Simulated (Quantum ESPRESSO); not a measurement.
## LaSi2Ru3: parallel and opposed starts

Does LaSi2Ru3 prefer parallel or opposed moments, or none?

Calculated with Quantum ESPRESSO 7.5; PBE; plane waves with GBRV 1.5 PBE potentials, no spin-orbit coupling.

### Step 1. The starting structure

Symmetry: P6_3/m, No. 176, hexagonal system. Conventional cell: a = 5.676 Å, b = 5.676 Å, c = 7.120 Å, α = 90.00°, β = 90.00°, γ = 120.00°. La has 6 Si at 3.28 Å and 12 Ru at 3.28 to 3.42 Å and 2 La at 3.56 Å nearest. Nearest to Si lie 6 Ru at 2.39 to 2.45 Å and 3 La at 3.28 Å and 3 Si at 3.28 Å. Ru has 4 Si at 2.39 to 2.45 Å and 4 Ru at 2.76 to 2.93 Å and 4 La at 3.28 to 3.42 Å nearest. Farther neighbours are not listed.

The cell comes from the Crystallography Open Database.

### Step 2. Run 1 (ferro ++++++)

The signs are those of the starting moments on the seeded atoms, the atoms that are given a moment.

pw.in reads:

```
&CONTROL
  calculation = 'scf'
  prefix = 'pwscf'
  outdir = './tmp'
  pseudo_dir = './pseudo'
  disk_io = 'nowf'
/
&SYSTEM
  ibrav = 0
  celldm(1) = 8
  nat = 12
  ntyp = 3
  ecutwfc = 40
  ecutrho = 280
  nbnd = 89
  occupations = 'smearing'
  smearing = 'fd'
  degauss = 0.00734986
  nspin = 2
  starting_magnetization(1) = 0
  starting_magnetization(2) = 0
  starting_magnetization(3) = 0.0938
/
&ELECTRONS
  conv_thr = 2.4d-08
  electron_maxstep = 150
  mixing_beta = 0.3
/
ATOMIC_SPECIES
La    138.9055 la_pbe_v1.uspp.F.UPF
Si     28.0850 si_pbe_v1.uspp.F.UPF
Ru    101.0700 ru_pbe_v1.2.uspp.F.UPF
CELL_PARAMETERS alat
   1.3407606854220    0.0000000000000    0.0000000000000
  -0.6703803427110    1.1611328139755    0.0000000000000
   0.0000000000000    0.0000000000000    1.6818562509169
ATOMIC_POSITIONS crystal
La      0.0000000000    0.0000000000    0.0000000000
La      0.0000000000    0.0000000000    0.5000000000
Si      0.3333333333    0.6666666667    0.0000000000
Si      0.6666666667    0.3333333333    0.5000000000
Si      0.6666666667    0.3333333333    0.0000000000
Si      0.3333333333    0.6666666667    0.5000000000
Ru      0.4800000000    0.9900000000    0.2500000000
Ru      0.4900000000    0.4800000000    0.7500000000
Ru      0.0100000000    0.4900000000    0.2500000000
Ru      0.5200000000    0.0100000000    0.7500000000
Ru      0.5100000000    0.5200000000    0.2500000000
Ru      0.9900000000    0.5100000000    0.7500000000
K_POINTS automatic
10 10 6 0 0 0
```

Started as:

```sh
$ OMP_NUM_THREADS=1 mpirun -n 8 pw.x -nk 8 -in pw.in > pw.out
```

The program printed:

```text
Program PWSCF v.7.5 starts

     Message from routine setup:
     using ibrav=0 with symmetry is DISCOURAGED, use correct ibrav instead

     K-points division:     npool     =       8
     Subspace diagonalization in iterative solution of the eigenvalue problem:

     G-vector sticks info
     --------------------
     sticks:   dense  smooth     PW     G-vecs:    dense   smooth      PW
     Sum        2221    1273    361               106139    45871    7025

     Using Slab Decomposition

     bravais-lattice index     =            0
     lattice parameter (alat)  =       8.0000  a.u.
     unit-cell volume          =    1340.5777 (a.u.)^3
     number of atoms/cell      =           12
     number of atomic types    =            3
     number of electrons       =       134.00
     number of Kohn-Sham states=           89
     kinetic-energy cutoff     =      40.0000  Ry
     charge density cutoff     =     280.0000  Ry
     scf convergence threshold =      2.4E-08
     mixing beta               =       0.3000
     number of iterations used =            8  plain     mixing
     Exchange-correlation= SLA  PW   PBE  PBE
                           (   1   4   3   4   0   0   0)

     celldm(1)=   8.000000  celldm(2)=   0.000000  celldm(3)=   0.000000
     celldm(4)=   0.000000  celldm(5)=   0.000000  celldm(6)=   0.000000

     crystal axes: (cart. coord. in units of alat)
               a(1) = (   1.340761   0.000000   0.000000 )
               a(2) = (  -0.670380   1.161133   0.000000 )
               a(3) = (   0.000000   0.000000   1.681856 )

     reciprocal axes: (cart. coord. in units 2 pi/alat)
               b(1) = (  0.745845  0.430614 -0.000000 )
               b(2) = (  0.000000  0.861228  0.000000 )
               b(3) = (  0.000000 -0.000000  0.594581 )

     PseudoPot. # 1 for La read from file:
     la_pbe_v1.uspp.F.UPF
     Pseudo is Ultrasoft + core correction, Zval = 11.0
     Generated by new atomic code, or converted to UPF format
     Using radial grid of  995 points,  8 beta functions with:
                l(1) =   0
                l(2) =   0
                l(3) =   1
                l(4) =   1
                l(5) =   2
                l(6) =   2
                l(7) =   3
                l(8) =   3
     Q(r) pseudized with  8 coefficients,  rinner =    1.700   1.700   1.700
                                                       1.700   1.700   1.700
                                                       1.700

     PseudoPot. # 2 for Si read from file:
     si_pbe_v1.uspp.F.UPF
     Pseudo is Ultrasoft + core correction, Zval =  4.0
     Generated by new atomic code, or converted to UPF format
     Using radial grid of  899 points,  6 beta functions with:
                l(1) =   0
                l(2) =   0
                l(3) =   1
                l(4) =   1
                l(5) =   2
                l(6) =   2
     Q(r) pseudized with  8 coefficients,  rinner =    0.900   0.900   0.900
                                                       0.900   0.900

     PseudoPot. # 3 for Ru read from file:
     ru_pbe_v1.2.uspp.F.UPF
     Pseudo is Ultrasoft + core correction, Zval = 16.0
     Generated by new atomic code, or converted to UPF format
     Using radial grid of  967 points,  6 beta functions with:
                l(1) =   0
                l(2) =   0
                l(3) =   1
                l(4) =   1
                l(5) =   2
                l(6) =   2
     Q(r) pseudized with  8 coefficients,  rinner =    1.300   1.300   1.300
                                                       1.300   1.300

     atomic species   valence    mass     pseudopotential
     La               11.00   138.90550     La( 1.00)
     Si                4.00    28.08500     Si( 1.00)
     Ru               16.00   101.07000     Ru( 1.00)

     Starting magnetic structure
     atomic species   magnetization
     La              0.000
     Si              0.000
     Ru              0.094

     12 Sym. Ops., with inversion, found ( 6 have fractional translation)

   Cartesian axes

     site n.     atom                  positions (alat units)
         1        La     tau(   1) = (   0.0000000   0.0000000   0.0000000  )
         2        La     tau(   2) = (   0.0000000   0.0000000   0.8409281  )
         3        Si     tau(   3) = (  -0.0000000   0.7740885   0.0000000  )
         4        Si     tau(   4) = (   0.6703803   0.3870443   0.8409281  )
         5        Si     tau(   5) = (   0.6703803   0.3870443   0.0000000  )
         6        Si     tau(   6) = (  -0.0000000   0.7740885   0.8409281  )
         7        Ru     tau(   7) = (  -0.0201114   1.1495215   0.4204641  )
         8        Ru     tau(   8) = (   0.3351902   0.5573438   1.2613922  )
         9        Ru     tau(   9) = (  -0.3150788   0.5689551   0.4204641  )
        10        Ru     tau(  10) = (   0.6904918   0.0116113   1.2613922  )
        11        Ru     tau(  11) = (   0.3351902   0.6037891   0.4204641  )
        12        Ru     tau(  12) = (   0.9854591   0.5921777   1.2613922  )

     number of k points=    72  Fermi-Dirac smearing, width (Ry)=  0.0073
                       cart. coord. in units 2pi/alat
        k(    1) = (   0.0000000   0.0000000   0.0000000), wk =   0.0016667
        k(    2) = (   0.0000000   0.0000000   0.0990969), wk =   0.0033333
        k(    3) = (   0.0000000   0.0000000   0.1981937), wk =   0.0033333
        k(    4) = (   0.0000000   0.0000000  -0.2972906), wk =   0.0016667
        k(    5) = (   0.0000000   0.0861228   0.0000000), wk =   0.0100000
        [... 67 further k-points ...]

     Dense  grid:   106139 G-vectors     FFT dimensions: (  60,  60,  72)

     Smooth grid:    45871 G-vectors     FFT dimensions: (  45,  45,  60)

     Generating pointlists ...
     new r_m :   0.3193 (alat units)  2.5545 (a.u.) for type    1
     new r_m :   0.2327 (alat units)  1.8613 (a.u.) for type    2
     new r_m :   0.2327 (alat units)  1.8613 (a.u.) for type    3

     Initial potential from superposition of free atoms

     starting charge     127.9331, renormalised to     134.0000

     negative rho (up, down):  3.288E-01 2.846E-01
     Starting wfcs are  134 randomized atomic wfcs

     Self-consistent Calculation

     iteration #  1     ecut=    40.00 Ry     beta= 0.30
     Davidson diagonalization with overlap
     ethr =  1.00E-02,  avg # of iterations =  2.0

     negative rho (up, down):  3.041E-01 2.746E-01

     total energy              =   -1406.69450306 Ry
     estimated scf accuracy    <      12.12560935 Ry

     total magnetization       =     3.39 Bohr mag/cell
     absolute magnetization    =     4.01 Bohr mag/cell

     iteration #  2     ecut=    40.00 Ry     beta= 0.30
     Davidson diagonalization with overlap
     ethr =  9.05E-03,  avg # of iterations =  3.3

     negative rho (up, down):  2.998E-01 2.774E-01

     total energy              =   -1409.37571617 Ry
     estimated scf accuracy    <       2.81751044 Ry

     total magnetization       =     1.50 Bohr mag/cell
     absolute magnetization    =     2.25 Bohr mag/cell

     iteration #  3     ecut=    40.00 Ry     beta= 0.30
     Davidson diagonalization with overlap
     ethr =  2.10E-03,  avg # of iterations =  1.9

     negative rho (up, down):  2.907E-01 2.856E-01

     total energy              =   -1409.47034718 Ry
     estimated scf accuracy    <       0.35754102 Ry

     total magnetization       =     2.11 Bohr mag/cell
     absolute magnetization    =     2.82 Bohr mag/cell

     [... further iterations left out ...]

     iteration # 14     ecut=    40.00 Ry     beta= 0.30
     Davidson diagonalization with overlap
     ethr =  7.71E-09,  avg # of iterations =  3.1

     negative rho (up, down):  2.799E-01 2.799E-01

     total energy              =   -1409.62579526 Ry
     estimated scf accuracy    <       0.00000616 Ry

     total magnetization       =     0.01 Bohr mag/cell
     absolute magnetization    =     0.02 Bohr mag/cell

     iteration # 15     ecut=    40.00 Ry     beta= 0.30
     Davidson diagonalization with overlap
     ethr =  4.60E-09,  avg # of iterations =  2.0

     negative rho (up, down):  2.800E-01 2.799E-01

     total energy              =   -1409.62579713 Ry
     estimated scf accuracy    <       0.00000018 Ry

     total magnetization       =     0.00 Bohr mag/cell
     absolute magnetization    =     0.01 Bohr mag/cell

     iteration # 16     ecut=    40.00 Ry     beta= 0.30
     Davidson diagonalization with overlap
     ethr =  1.36E-10,  avg # of iterations =  4.6

     negative rho (up, down):  2.800E-01 2.799E-01

     total energy              =   -1409.62579727 Ry
     estimated scf accuracy    <       0.00000014 Ry

     total magnetization       =     0.00 Bohr mag/cell
     absolute magnetization    =     0.00 Bohr mag/cell

     iteration # 17     ecut=    40.00 Ry     beta= 0.30
     Davidson diagonalization with overlap
     ethr =  1.05E-10,  avg # of iterations =  2.3

     negative rho (up, down):  2.800E-01 2.800E-01

     Magnetic moment per site  (integrated on atomic sphere of radius R)
     atom   1 (R=0.319)  charge=  8.6484  magn= -0.0000
     atom   2 (R=0.319)  charge=  8.6484  magn= -0.0000
     atom   3 (R=0.233)  charge=  2.0011  magn=  0.0000
     atom   4 (R=0.233)  charge=  2.0011  magn=  0.0000
     atom   5 (R=0.233)  charge=  2.0011  magn=  0.0000
     atom   6 (R=0.233)  charge=  2.0011  magn=  0.0000
     atom   7 (R=0.233)  charge= 13.1642  magn=  0.0002
     atom   8 (R=0.233)  charge= 13.1642  magn=  0.0002
     atom   9 (R=0.233)  charge= 13.1642  magn=  0.0002
     atom  10 (R=0.233)  charge= 13.1642  magn=  0.0002
     atom  11 (R=0.233)  charge= 13.1642  magn=  0.0002
     atom  12 (R=0.233)  charge= 13.1642  magn=  0.0002

     End of self-consistent calculation

     Number of k-points >= 100: set verbosity='high' to print the bands.

     the Fermi energy is    16.4818 ev

!    total energy              =   -1409.62579732 Ry
     estimated scf accuracy    <       0.00000001 Ry
     smearing contrib. (-TS)   =      -0.02355889 Ry
     internal energy E=F+TS    =   -1409.60223843 Ry

     The total energy is F=E-TS. E is the sum of the following terms:
     one-electron contribution =    -447.32964752 Ry
     hartree contribution      =     300.09420656 Ry
     xc contribution           =    -272.56996958 Ry
     ewald contribution        =    -989.79682790 Ry

     total magnetization       =     0.00 Bohr mag/cell
     absolute magnetization    =     0.00 Bohr mag/cell

     convergence has been achieved in  17 iterations

=------------------------------------------------------------------------------=
   JOB DONE.
=------------------------------------------------------------------------------=
```

Run time: 5 min. Hardware: 8 MPI ranks of Intel Xeon 6975P-C (Granite Rapids), shared host; peak memory 3.2 GiB.

Spin moment in the atom's sphere by atom:

| atom | spin moment in the atom's sphere (μB) |
| --- | --- |
| La1 | 0.0000 |
| La2 | 0.0000 |
| Si3 | 0.0000 |
| Si4 | 0.0000 |
| Si5 | 0.0000 |
| Si6 | 0.0000 |
| Ru7 | 0.0002 |
| Ru8 | 0.0002 |
| Ru9 | 0.0002 |
| Ru10 | 0.0002 |
| Ru11 | 0.0002 |
| Ru12 | 0.0002 |

This step gave:

- smearing term TS: 0.3205 eV
- magnetization: 0 μB
- absolute magnetization: 0 μB
- final state: non-magnetic

Valence density in the ac plane at fractional y = 0.000, with atoms of La and Ru within 0.2 Å of it. It is the smooth field of the valence electrons, not physical close to the nuclei.

Ten steps, logarithmic in the rise over the least value, from '0' (-1.5 e/Å³) to '9' (7.8 e/Å³), each cell a mean:
```
6776666666666677
7766666666666677
7666666787666666
6666667999766666
6666668909866666
6666668999866666
6666667898766666
7766666676666677
7776666666666677
4776666666666776
6776666666666677
7776666666666677
7666667777666666
6666678998766666
6666679889766666
6666679999766666
6666667887666666
7766666666666677
7776666666666677
4776666666666776
```
Columns run along a (5.7 Å), rows up along c (7.1 Å). Atoms in or near the plane, at fractional coordinates: La at (0.00, 0.00), La at (0.00, 0.50), Ru at (0.48, 0.25), Ru at (0.52, 0.75).

[end of part 1 of 2]

[Logs and program files are shortened in this print: banners, set-up blocks, solver, clock and traceback lines can be left out without a mark of their own.]

[Logs are printed without paths, hosts, clocks, repeated set-up lines and the standing remarks that a program may print on its own settings, such as how far it seeks lower states.]

[Hosts, paths, dates, database ids (printed as entryN), source tags and the programs' standing remarks are cut or masked in the printed files.]

[Where a cell is said to come from a database of computed structures, the database is the Materials Project.]
